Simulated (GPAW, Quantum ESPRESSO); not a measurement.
# Na2S (Fm-3m): the S K absorption edge, part 2 of 4

Aim: the S K edge of Na2S (Fm-3m) by two routes, a Lanczos recursion (XSpectra) and a sum over empty bands (GPAW), to see which features are robust.

Quantum ESPRESSO 7.5 and GPAW 26.7.0; core-hole supercells, plane-wave PAW PBE.

So far. Step 2 (The field without a hole (Quantum ESPRESSO)): The mesh shows a gap of 2.48 eV, so the hole is first treated in a charged cell, without the excited electron. Step 3 (Spectrum without a core hole, S atom 1 (Quantum …): Main maxima below 24 eV (height): 2.5 eV (0.90), 4.9 eV (1.83), 9.6 eV (1.02), 11.7 eV (2.05), 14.7 eV (1.58), 18.3 eV (1.40) and 19.6 eV (1.18). A K edge sees empty p states on the absorber.

The database entry behind the starting cell differs from later determinations by our own check (about 0.15 % long), so it need not match the best structure at ambient conditions.

## (6) The atom with a core hole (Quantum ESPRESSO)

Level of this step: all-electron atom with a core hole and its PAW potential, PBE, scalar-relativistic (Quantum ESPRESSO).

The final state has one core electron fewer, so a PAW data set is made for an atom with that hole.

File S.pbe-nl-kjpaw-1sch.ld1.in:

```
&input
   title='S', zed=16., rel=1, iswitch=3, dft='PBE',
   config='1s1 2s2 2p6 3s2 3p5 3d-1'
/
&inputp
   file_pseudopw='S.pbe-nl-kjpaw-1sch.UPF', author='',
   lpaw=.true.,
   pseudotype=3,
   lloc=2,
   which_augfun='PSQ',
   rmatch_augfun_nc=.true.,
   nlcc=.true.,
   new_core_ps=.true.,
   rcore=1.5,
   tm=.true.,
   zval=7,
   lgipaw_reconstruction=.true., use_paw_as_gipaw=.true.
/
5
3S  1  0  2.00  0.00  1.50  1.70  0.0
3S  1  0  0.00  6.00  1.50  1.70  0.0
3P  2  1  5.00  0.00  1.50  1.70  0.0
3P  2  1  0.00  3.00  1.50  1.70  0.0
3D  3  2  0.00  1.50  1.60  1.60  0.0
```

Launch:

```
$ ld1.x < S.pbe-nl-kjpaw-1sch.ld1.in > S.pbe-nl-kjpaw-1sch.ld1.out
```

What it wrote:

```text
     [... banner and references ...]
PAW data will be used for GIPAW calculation
     --------------------------- All-electron run ----------------------------

     S
     scalar relativistic calculation

     atomic number is 16.00
     dft =PBE   lsd =0 sic =0 latt =0  beta=0.20 tr2=1.0E-14
     Exchange-correlation= PBE
                           (   1   4   3   4   0   0   0)
     mesh =1151 r(mesh) =  99.72449 a.u. xmin = -7.00 dx = 0.01250
     1 Ry =  13.60569312 eV, c = 137.03599908

     n l     nl                  e(Ry)          e(Ha)          e(eV)
     1 0     1S 1( 1.00)      -188.9384       -94.4692     -2570.6376
     2 0     2S 1( 2.00)       -17.8352        -8.9176      -242.6602
     2 1     2P 1( 6.00)       -14.1222        -7.0611      -192.1418
[...]
final scf error:  7.0E-15 reached in  30 iterations

     Etot =    -615.771924 Ry,    -307.885962 Ha,   -8378.003826 eV

     Ekin =     617.441821 Ry,     308.720910 Ha,    8400.723932 eV
     Encl =   -1503.460951 Ry,    -751.730475 Ha,  -20455.628317 eV
     Eh   =     312.880512 Ry,     156.440256 Ha,    4256.956224 eV
     Exc  =     -42.633305 Ry,     -21.316652 Ha,    -580.055664 eV

     normalization and overlap integrals

     s(1S/1S) =  1.000000  <r> =   0.0951  <r2> =    0.0121  r(max) =   0.0625
     s(1S/2S) = -0.001143
     s(1S/3S) = -0.000360
     s(2S/2S) =  1.000000  <r> =   0.4555  <r2> =    0.2464  r(max) =   0.3734
     s(2S/3S) = -0.000194
     s(2P/2P) =  1.000000  <r> =   0.4084  <r2> =    0.2076  r(max) =   0.3019
     s(2P/3P) = -0.000142
     s(3S/3S) =  1.000000  <r> =   1.5683  <r2> =    2.8636  r(max) =   1.3033
     s(3P/3P) =  1.000000  <r> =   1.8384  <r2> =    4.0762  r(max) =   1.4225

[...]
final scf error:  7.0E-15 reached in  30 iterations

     Etot =    -615.771924 Ry,    -307.885962 Ha,   -8378.003826 eV

     Ekin =     617.441821 Ry,     308.720910 Ha,    8400.723932 eV
     Encl =   -1503.460951 Ry,    -751.730475 Ha,  -20455.628317 eV
     Eh   =     312.880512 Ry,     156.440256 Ha,    4256.956224 eV
     Exc  =     -42.633305 Ry,     -21.316652 Ha,    -580.055664 eV

     normalization and overlap integrals

     s(1S/1S) =  1.000000  <r> =   0.0951  <r2> =    0.0121  r(max) =   0.0625
     s(1S/2S) = -0.001143
     s(1S/3S) = -0.000360
     s(2S/2S) =  1.000000  <r> =   0.4555  <r2> =    0.2464  r(max) =   0.3734
     s(2S/3S) = -0.000194
     s(2P/2P) =  1.000000  <r> =   0.4084  <r2> =    0.2076  r(max) =   0.3019
     s(2P/3P) = -0.000142
     s(3S/3S) =  1.000000  <r> =   1.5683  <r2> =    2.8636  r(max) =   1.3033
     s(3P/3P) =  1.000000  <r> =   1.8384  <r2> =    4.0762  r(max) =   1.4225

     ------------------------ End of All-electron run ------------------------

     ---------------------- Testing the pseudopotential ----------------------

     S
     scalar relativistic calculation

     atomic number is 16.00   valence charge is  7.00
     dft = SLA  PW   PBX  PBC   lsd =0 sic =0 latt =0  beta=0.20 tr2=1.0E-14
     mesh =1151 r(mesh) =  99.72449 xmin = -7.00 dx = 0.01250

     n l     nl             e AE (Ry)        e PS (Ry)    De AE-PS (Ry)
     1 0     3S   1( 2.00)       -1.45293       -1.45294        0.00001
     2 1     3P   1( 5.00)       -0.63990       -0.63991        0.00000

     eps = 4.5E-17  iter =  4

     Etot =    -615.771924 Ry,    -307.885962 Ha,   -8378.003826 eV
     Etotps =   -65.576861 Ry,     -32.788431 Ha,    -892.218648 eV

     Ekin =      37.510774 Ry,      18.755387 Ha,     510.360081 eV
     Encl =     -85.770702 Ry,     -42.885351 Ha,   -1166.969848 eV
     Ehrt =      25.316368 Ry,      12.658184 Ha,     344.446730 eV
     Ecxc =     -42.633301 Ry,     -21.316651 Ha,    -580.055610 eV
     (Ecc =      -0.188950 Ry,      -0.094475 Ha,      -2.570799 eV)

     ---------------------- End of pseudopotential test ----------------------
```

Elapsed: 0.68 s, on 1 MPI rank of Arm Neoverse V2, shared host; peak memory 0.12 GiB.

Removing the core electron and adding it to the valence shell costs the free atom 2480.6 eV.

## (7) Supercell with FCH, S atom 1 (Quantum ESPRESSO)

The holes are 6.5 Å apart. The excited electron is left out and a uniform background balances the charge.

File scf.in:

```
&control
   calculation='scf', prefix='x', pseudo_dir='../pp', outdir='tmp', tprnfor=.true.
/
&system
   ibrav=0, nat=12, ntyp=3, nbnd=52
   ecutwfc=62, ecutrho=360
   occupations='fixed'
   tot_charge=1
/
&electrons
   conv_thr=1.2e-07, electron_maxstep=120
   mixing_beta=0.5
/
ATOMIC_SPECIES
S0 1.0 S.pbe-nl-kjpaw-1sch.UPF
S 1.0 S.pbe-nl-kjpaw.UPF
Na 1.0 Na.pbe-spnl-kjpaw.UPF
CELL_PARAMETERS angstrom
  0.00000000 0.00000000 6.54700000
  6.54700000 0.00000000 0.00000000
  0.00000000 6.54700000 0.00000000
ATOMIC_POSITIONS crystal
S0   0.00000000 0.00000000 0.00000000
S    0.00000000 0.50000000 0.50000000
S    0.50000000 0.50000000 0.00000000
S    0.50000000 0.00000000 0.50000000
Na   0.75000000 0.75000000 0.75000000
Na   0.75000000 0.25000000 0.25000000
Na   0.25000000 0.25000000 0.75000000
Na   0.25000000 0.75000000 0.25000000
Na   0.25000000 0.25000000 0.25000000
Na   0.25000000 0.75000000 0.75000000
Na   0.75000000 0.75000000 0.25000000
Na   0.75000000 0.25000000 0.75000000
K_POINTS automatic
3 3 3 0 0 0
```

Launch:

```
$ OMP_NUM_THREADS=1 mpirun --oversubscribe --bind-to none -np 4 pw.x -nk 4 -in scf.in > scf.out
```

What it wrote:

```text
     [... banner and references ...]
[banner, memory and clock lines left out]
using ibrav=0 with symmetry is DISCOURAGED, use correct ibrav instead

     G-vector sticks info

     bravais-lattice index     =            0
     lattice parameter (alat)  =      12.3720  a.u.
     unit-cell volume          =    1893.7543 (a.u.)^3
     number of atoms/cell      =           12
     number of atomic types    =            3
     number of electrons       =        96.00
     number of Kohn-Sham states=           52
     kinetic-energy cutoff     =      62.0000  Ry
     charge density cutoff     =     360.0000  Ry
     scf convergence threshold =      1.2E-07
     mixing beta               =       0.5000
     number of iterations used =            8  plain     mixing
     Exchange-correlation= SLA  PW   PBX  PBC
                           (   1   4   3   4   0   0   0)

     celldm(1)=  12.372037  celldm(2)=   0.000000  celldm(3)=   0.000000
     celldm(4)=   0.000000  celldm(5)=   0.000000  celldm(6)=   0.000000

     crystal axes: (cart. coord. in units of alat)
               a(1) = (   0.000000   0.000000   1.000000 )
               a(2) = (   1.000000   0.000000   0.000000 )
               a(3) = (   0.000000   1.000000   0.000000 )

     reciprocal axes: (cart. coord. in units 2 pi/alat)
               b(1) = (  0.000000  0.000000  1.000000 )
               b(2) = (  1.000000  0.000000  0.000000 )
               b(3) = (  0.000000  1.000000  0.000000 )

     ../pp/S.pbe-nl-kjpaw-1sch.UPF
     Pseudo is Projector augmented-wave + core cor, Zval =  7.0
     Shape of augmentation charge: PSQ
     Using radial grid of 1151 points,  4 beta functions with:
                l(1) =   0
[...]
estimated scf accuracy    <       0.00000035 Ry

     iteration #  8     ecut=    62.00 Ry     beta= 0.50
     Davidson diagonalization with overlap
     ethr =  3.67E-10,  avg # of iterations =  2.8

     End of self-consistent calculation

          k = 0.0000 0.0000 0.0000 ( 15515 PWs)   bands (ev):

   -48.3992 -48.3953 -48.3953 -48.3953 -48.3915 -48.3915 -48.3915 -48.3876
   -20.3951 -20.3681 -20.3681 -20.3681 -20.3498 -20.3498 -20.3454 -20.3454
   -20.3454 -20.3357 -20.3357 -20.3357 -20.2997 -20.2854 -20.2854 -20.2854
   -20.2812 -20.2812 -20.2812 -20.2651 -20.2651 -20.2651 -20.2588 -20.2588
   -12.3418  -7.8494  -7.6147  -7.6147  -1.8273  -1.8273  -1.8273   1.0497
     1.0497   1.0497   1.7088   1.7088   1.7088   2.0957   2.0957   2.0957
     4.2462   5.7942   5.7942   6.2243

     [... bands of 3 further k-points ...]

     highest occupied, lowest unoccupied level (ev):     2.1094    4.2462

!    total energy              =   -1139.84212995 Ry
     total all-electron energy =     -5611.287897 Ry
     estimated scf accuracy    <       0.00000006 Ry

     The total energy is the sum of the following terms:
     one-electron contribution =    -653.51608411 Ry
     hartree contribution      =     362.84962399 Ry
     xc contribution           =    -139.28648925 Ry
     ewald contribution        =    -413.59039851 Ry
     one-center paw contrib.   =    -296.29878207 Ry

     convergence has been achieved in   8 iterations

     Forces acting on atoms (cartesian axes, Ry/au):

     atom    1 type  1   force =     0.00000000    0.00000000    0.00000000
     atom    2 type  2   force =     0.00000000    0.00000000    0.00000000
     atom    3 type  2   force =     0.00000000    0.00000000    0.00000000
[...]
atom   11 type  3   force =    -0.01032180    0.01032180   -0.01032180
     atom   12 type  3   force =     0.01032180   -0.01032180   -0.01032180

     Total force =     0.050566     Total SCF correction =     0.000160

     XML data file, charge density, pseudopotentials, collected wavefunctions
```

The job ended after 14 s (4 MPI ranks; peak memory 0.25 GiB).

Energy with the hole: -76345.461 eV, cores included.

## (8) Spectrum with FCH, S atom 1 (Quantum ESPRESSO)

The Lanczos recursion gives the spectrum without computing empty bands; each polarisation needs a run of its own on the full k mesh. xe0 is set between filled and empty states, and states below it are cut. The file of filecore holds the core orbital, taken from the hole-free data set.

File xspectra.in:

```
&input_xspectra
   calculation='xanes_dipole', edge='K'
   prefix='x', outdir='tmp', xiabs=1, xe0=3.1778
   xonly_plot=.false., x_save_file='xanes.sav'
   xniter=3000, xcheck_conv=20, xerror=0.005
   xcoordcrys=.false., xepsilon(1)=1, xepsilon(2)=0, xepsilon(3)=0
/
&plot
   xnepoint=413, xemin=-10, xemax=45, terminator=.true., cut_occ_states=.true.
   xgamma=0.4
/
&pseudos
   filecore='../S.wfc'
/
&cut_occ
   cut_desmooth=0.1, cut_stepl=0.05, cut_stepu=0.05, cut_ierror=1e-5
/
4 4 4 0 0 0
```

Launch:

```
$ OMP_NUM_THREADS=1 mpirun --oversubscribe --bind-to none -np 4 xspectra.x -nk 4 -in xspectra.in > xspectra.out
```

What it wrote:

```text
     [... banner and references ...]
Reading input_file

     calculation: xanes_dipole

     xepsilon  [cartesian coordinates]:   1.000000   0.000000   0.000000

     xonly_plot: FALSE
        => complete calculation: Lanczos + spectrum plot

     filecore (core-wavefunction file): ../S.wfc

     main plot parameters:
        cut_occ_states: TRUE
        gamma_mode:  constant
        -> using xgamma [eV]:  0.40
        xemin [eV]: -10.00
        xemax [eV]:  45.00
        xnepoint:  413
        xe0 [eV]:   3.177800 (energy zero read in input file)

     WARNING: variable ef_r is obsolete

                      Reading SCF save directory: x.save

     tmp/x.save/

     Exchange-correlation= PBE
                           (   1   4   3   4   0   0   0)

     G-vector sticks info

                           Getting the Fermi energy

     From SCF save directory:
        ehomo [eV]:    2.1094 (highest occupied level)
        elumo [eV]:    4.2462 (lowest occupied level)
        ef    [eV]:    2.1094

     -> ef (in eV) will be written in x_save_file

                           Energy zero of the spectrum

     -> ef will NOT be used as energy zero of the spectrum
       (because xe0 read in input file)

     G-vector sticks info

     bravais-lattice index     =            0
     lattice parameter (alat)  =      12.3720  a.u.
     unit-cell volume          =    1893.7543 (a.u.)^3
     number of atoms/cell      =           12
     number of atomic types    =            3
     number of electrons       =        96.00
     number of Kohn-Sham states=           52
     kinetic-energy cutoff     =      62.0000  Ry
     charge density cutoff     =     360.0000  Ry
     Exchange-correlation= PBE
                           (   1   4   3   4   0   0   0)

     celldm(1)=  12.372037  celldm(2)=   0.000000  celldm(3)=   0.000000
     celldm(4)=   0.000000  celldm(5)=   0.000000  celldm(6)=   0.000000

     crystal axes: (cart. coord. in units of alat)
               a(1) = (   0.000000   0.000000   1.000000 )
               a(2) = (   1.000000   0.000000   0.000000 )
               a(3) = (   0.000000   1.000000   0.000000 )

     reciprocal axes: (cart. coord. in units 2 pi/alat)
               b(1) = (  0.000000  0.000000  1.000000 )
               b(2) = (  1.000000  0.000000  0.000000 )
               b(3) = (  0.000000  1.000000  0.000000 )

     ../pp/S.pbe-nl-kjpaw-1sch.UPF
     Pseudo is Projector augmented-wave + core cor, Zval =  7.0
     Shape of augmentation charge: PSQ
     Using radial grid of 1151 points,  4 beta functions with:
                l(1) =   0
                l(2) =   0
                l(3) =   1
                l(4) =   1
     Q(r) pseudized with 0 coefficients

     ../pp/S.pbe-nl-kjpaw.UPF
     Pseudo is Projector augmented-wave + core cor, Zval =  6.0
     Shape of augmentation charge: PSQ
     Using radial grid of 1151 points,  4 beta functions with:
                l(1) =   0
                l(2) =   0
                l(3) =   1
                l(4) =   1
     Q(r) pseudized with 0 coefficients

     PseudoPot. #3 for Na:     Pseudo is Projector augmented-wave + core cor, Zval =  9.0

     atomic species   valence    mass     pseudopotential
     S0                7.00     1.00000     S ( 1.00)
     S                 6.00     1.00000     S ( 1.00)
     Na                9.00     1.00000     Na( 1.00)

     48 Sym. Ops., with inversion, found

   Cartesian axes

     site n.     atom                  positions (alat units)
         1        S0     tau(   1) = (   0.0000000   0.0000000   0.0000000  )
         2        S      tau(   2) = (   0.5000000   0.5000000   0.0000000  )
         3        S      tau(   3) = (   0.5000000   0.0000000   0.5000000  )
         4        S      tau(   4) = (   0.0000000   0.5000000   0.5000000  )
         5        Na     tau(   5) = (   0.7500000   0.7500000   0.7500000  )
         6        Na     tau(   6) = (   0.2500000   0.2500000   0.7500000  )
[...]
k(    3) = (   0.0000000   0.5000000   0.0000000), wk =   0.0312500
        k(    4) = (   0.0000000   0.7500000   0.0000000), wk =   0.0312500
        k(    5) = (   0.2500000   0.0000000   0.0000000), wk =   0.0312500
[...]
k(   62) = (   0.7500000   0.2500000   0.7500000), wk =   0.0312500
        k(   63) = (   0.7500000   0.5000000   0.7500000), wk =   0.0312500
        k(   64) = (   0.7500000   0.7500000   0.7500000), wk =   0.0312500

     Dense  grid:   218527 G-vectors     FFT dimensions: (  75,  75,  75)

     Smooth grid:   124487 G-vectors     FFT dimensions: (  64,  64,  64)

     The potential is recalculated from file :
     tmp/x.save/charge-density

     Starting wfcs are   56 atomic wfcs
     Checking if some PAW data can be deallocated...

               Reading core wavefunction file for the absorbing atom

     ../S.wfc successfully read

                              Attributing the PAW radii
                     for the absorbing atom [units: Bohr radius]

        PAW proj 1: r_paw(l= 0)= 2.55  (1.5*r_cut)
        PAW proj 2: r_paw(l= 0)= 2.55  (1.5*r_cut)
        PAW proj 3: r_paw(l= 1)= 2.55  (1.5*r_cut)
        PAW proj 4: r_paw(l= 1)= 2.55  (1.5*r_cut)

        NB: The calculation will not necessary use all these r_paw values.
            - For a edge in the electric-dipole approximation,
              only the r_paw(l=1) values are used.
            - For a K edge in the electric-quadrupole approximation,
              only the r_paw(l=2) values are used.

            - For a L2 or L3 edge in the electric-quadrupole approximation,

              all projectors (s, p and d) are used.

                          Starting XANES calculation
                     in the electric dipole approximation

     Method of calculation based on the Lanczos recursion algorithm
        - STEP 1: Construction of a kpoint-dependent Lanczos basis,
          in which the Hamiltonian is tridiagonal (each 'iter'
          corresponds to the calculation of one more Lanczos vector)
        - STEP 2: Calculation of the cross-section as a continued fraction
          averaged over the k-points.

     ... Begin STEP 1 ...

        Radial transition matrix element(s) used in the calculation of the
        initial vector of the Lanczos basis (|tilde{phi}_abs> normalized)
        | For PAW proj. (l=1) #1: radial matrix element =   0.019798495
        | For PAW proj. (l=1) #2: radial matrix element =   0.028095720

NB: the    16 k-point are not all listed below because npool=  4
        |-------------------------------------------------------------
        ! k-point #     1:  ( 0.0000,  0.0000,  0.0000),  0.0312,   1
        |-------------------------------------------------------------
 okvan= T
        |   Norm of the initial Lanczos vector: 0.18699975E-01
        |   Estimated error at iter     20:   1.00546095
        |   Estimated error at iter     40:   1.06912082
        |   Estimated error at iter     60:   0.82858922
        |   Estimated error at iter     80:   0.53277860
        |   Estimated error at iter    100:   0.51719261
[...]
!   => CONVERGED at iter    280 with error=  0.00321478
        |-------------------------------------------------------------
        ! k-point #     2:  ( 0.0000,  0.2500,  0.0000),  0.0312,   1
        |-------------------------------------------------------------
 okvan= T
        |   Norm of the initial Lanczos vector: 0.18699981E-01
[...]
!   => CONVERGED at iter    700 with error=  0.00436071
        |-------------------------------------------------------------
     [... 13 further k-points ...]
        ! k-point #    16:  ( 0.7500,  0.7500,  0.0000),  0.0312,   1
        |-------------------------------------------------------------
 okvan= T
        |   Norm of the initial Lanczos vector: 0.18699981E-01
[...]
|   Estimated error at iter   1060:   0.01665468
        |   Estimated error at iter   1080:   0.00864620
        |   Estimated error at iter   1100:   0.00788345
        !   => CONVERGED at iter   1120 with error=  0.00499929

     Results of STEP 1 successfully written in x_save_file
     x_save_file name:
     ->  xanes.sav
     x_save_file version:  2

     ... End STEP 1 ...

     ... Begin STEP 2 ...

     The spectrum is calculated using the following parameters:
        xe0 [eV]:    3.1778
        the occupied states are elimintate from the spectrum
        xemin [eV]: -10.00
        xemax [eV]:  45.00
        xnepoint:  413
        constant broadening parameter [eV]:    0.400
        Core level energy [eV]:  -2472.
         (from electron binding energy of neutral atoms in X-ray data booklet)

     Cross-section successfully written in xanes.dat

     ... End STEP 2 ...

                                END JOB XSpectra
```

It took 2.2 min on 4 MPI ranks; peak memory 0.19 GiB; 8.9 min of CPU time.

The S K spectrum, S atom 1, full core hole (charged cell) (energy from the lowest empty level; intensity scaled to a mean of 1 over the first 20 eV; the points at xe0, where the cut of filled states can leave a spike, are interpolated):

| E (eV) | intensity |
| --- | --- |
| -2.00 | 0.04 |
| -1.25 | 0.05 |
| -0.50 | 0.07 |
| 0.25 | 0.13 |
| 1.00 | 0.28 |
| 1.75 | 0.64 |
| 2.50 | 0.83 |
| 3.25 | 1.01 |
| 4.00 | 1.58 |
| 4.75 | 1.77 |
| 5.50 | 1.16 |
| 6.25 | 0.61 |
| 7.00 | 0.64 |
| 7.75 | 0.59 |
| 8.50 | 0.79 |
| 9.25 | 0.96 |
| 10.00 | 1.73 |
| 10.75 | 1.62 |
| 11.50 | 1.24 |
| 12.25 | 0.96 |
| 13.00 | 1.01 |
| 13.75 | 0.89 |
| 14.50 | 1.44 |
| 15.25 | 1.39 |
| 16.00 | 0.75 |
| 16.75 | 0.96 |
| 17.50 | 1.05 |
| 18.25 | 0.81 |
| 19.00 | 0.97 |
| 19.75 | 1.19 |
| 20.50 | 0.81 |
| 21.25 | 0.74 |
| 22.00 | 0.72 |
| 22.75 | 0.63 |
| 23.50 | 0.61 |
| 24.25 | 0.45 |
| 25.00 | 0.43 |
| 25.75 | 0.38 |
| 26.50 | 0.46 |
| 27.25 | 1.02 |
| 28.00 | 1.09 |
| 28.75 | 0.88 |
| 29.50 | 1.03 |
| 30.25 | 1.37 |
| 31.00 | 1.27 |
| 31.75 | 0.92 |

Main maxima below 24 eV (height): 4.6 eV (1.82), 10.2 eV (1.79), 12.7 eV (1.05), 14.8 eV (1.58), 17.4 eV (1.09) and 19.5 eV (1.29). 

The hole costs E(hole) − E(ground) = 2478.59 eV, and the lowest empty level of the hole cell lies at 4.25 eV, which puts the zero at 2482.83 eV. One term is added: -16.94 eV, since the hole is spin-paired here and a spin-polarised one costs that much less in the free atom (computed apart). The photon energy is then 2465.89 eV. The functional and the charged cell's background leave an error of a few eV in such absolute values.

(Continued in part 3 of 4.)

[Banner, clock and machine lines of the logs are left out without a mark of their own.]

[Logs are printed without paths, hosts, clocks, repeated set-up lines and the standing remarks that a program may print on its own settings, such as how far it seeks lower states.]

[Hosts, paths, dates, database ids (printed as entryN), source tags and the programs' standing remarks are cut or masked in the printed files.]

[Lists of maxima count a maximum above −3 eV only where it reaches 4 % of the highest in the window and stands out from its surroundings by 2 % of it (1.5 % where it reaches 55 %); shoulders and weaker maxima are passed over, and of the rest the first, up to two pre-edge ones and the few strongest are named.]
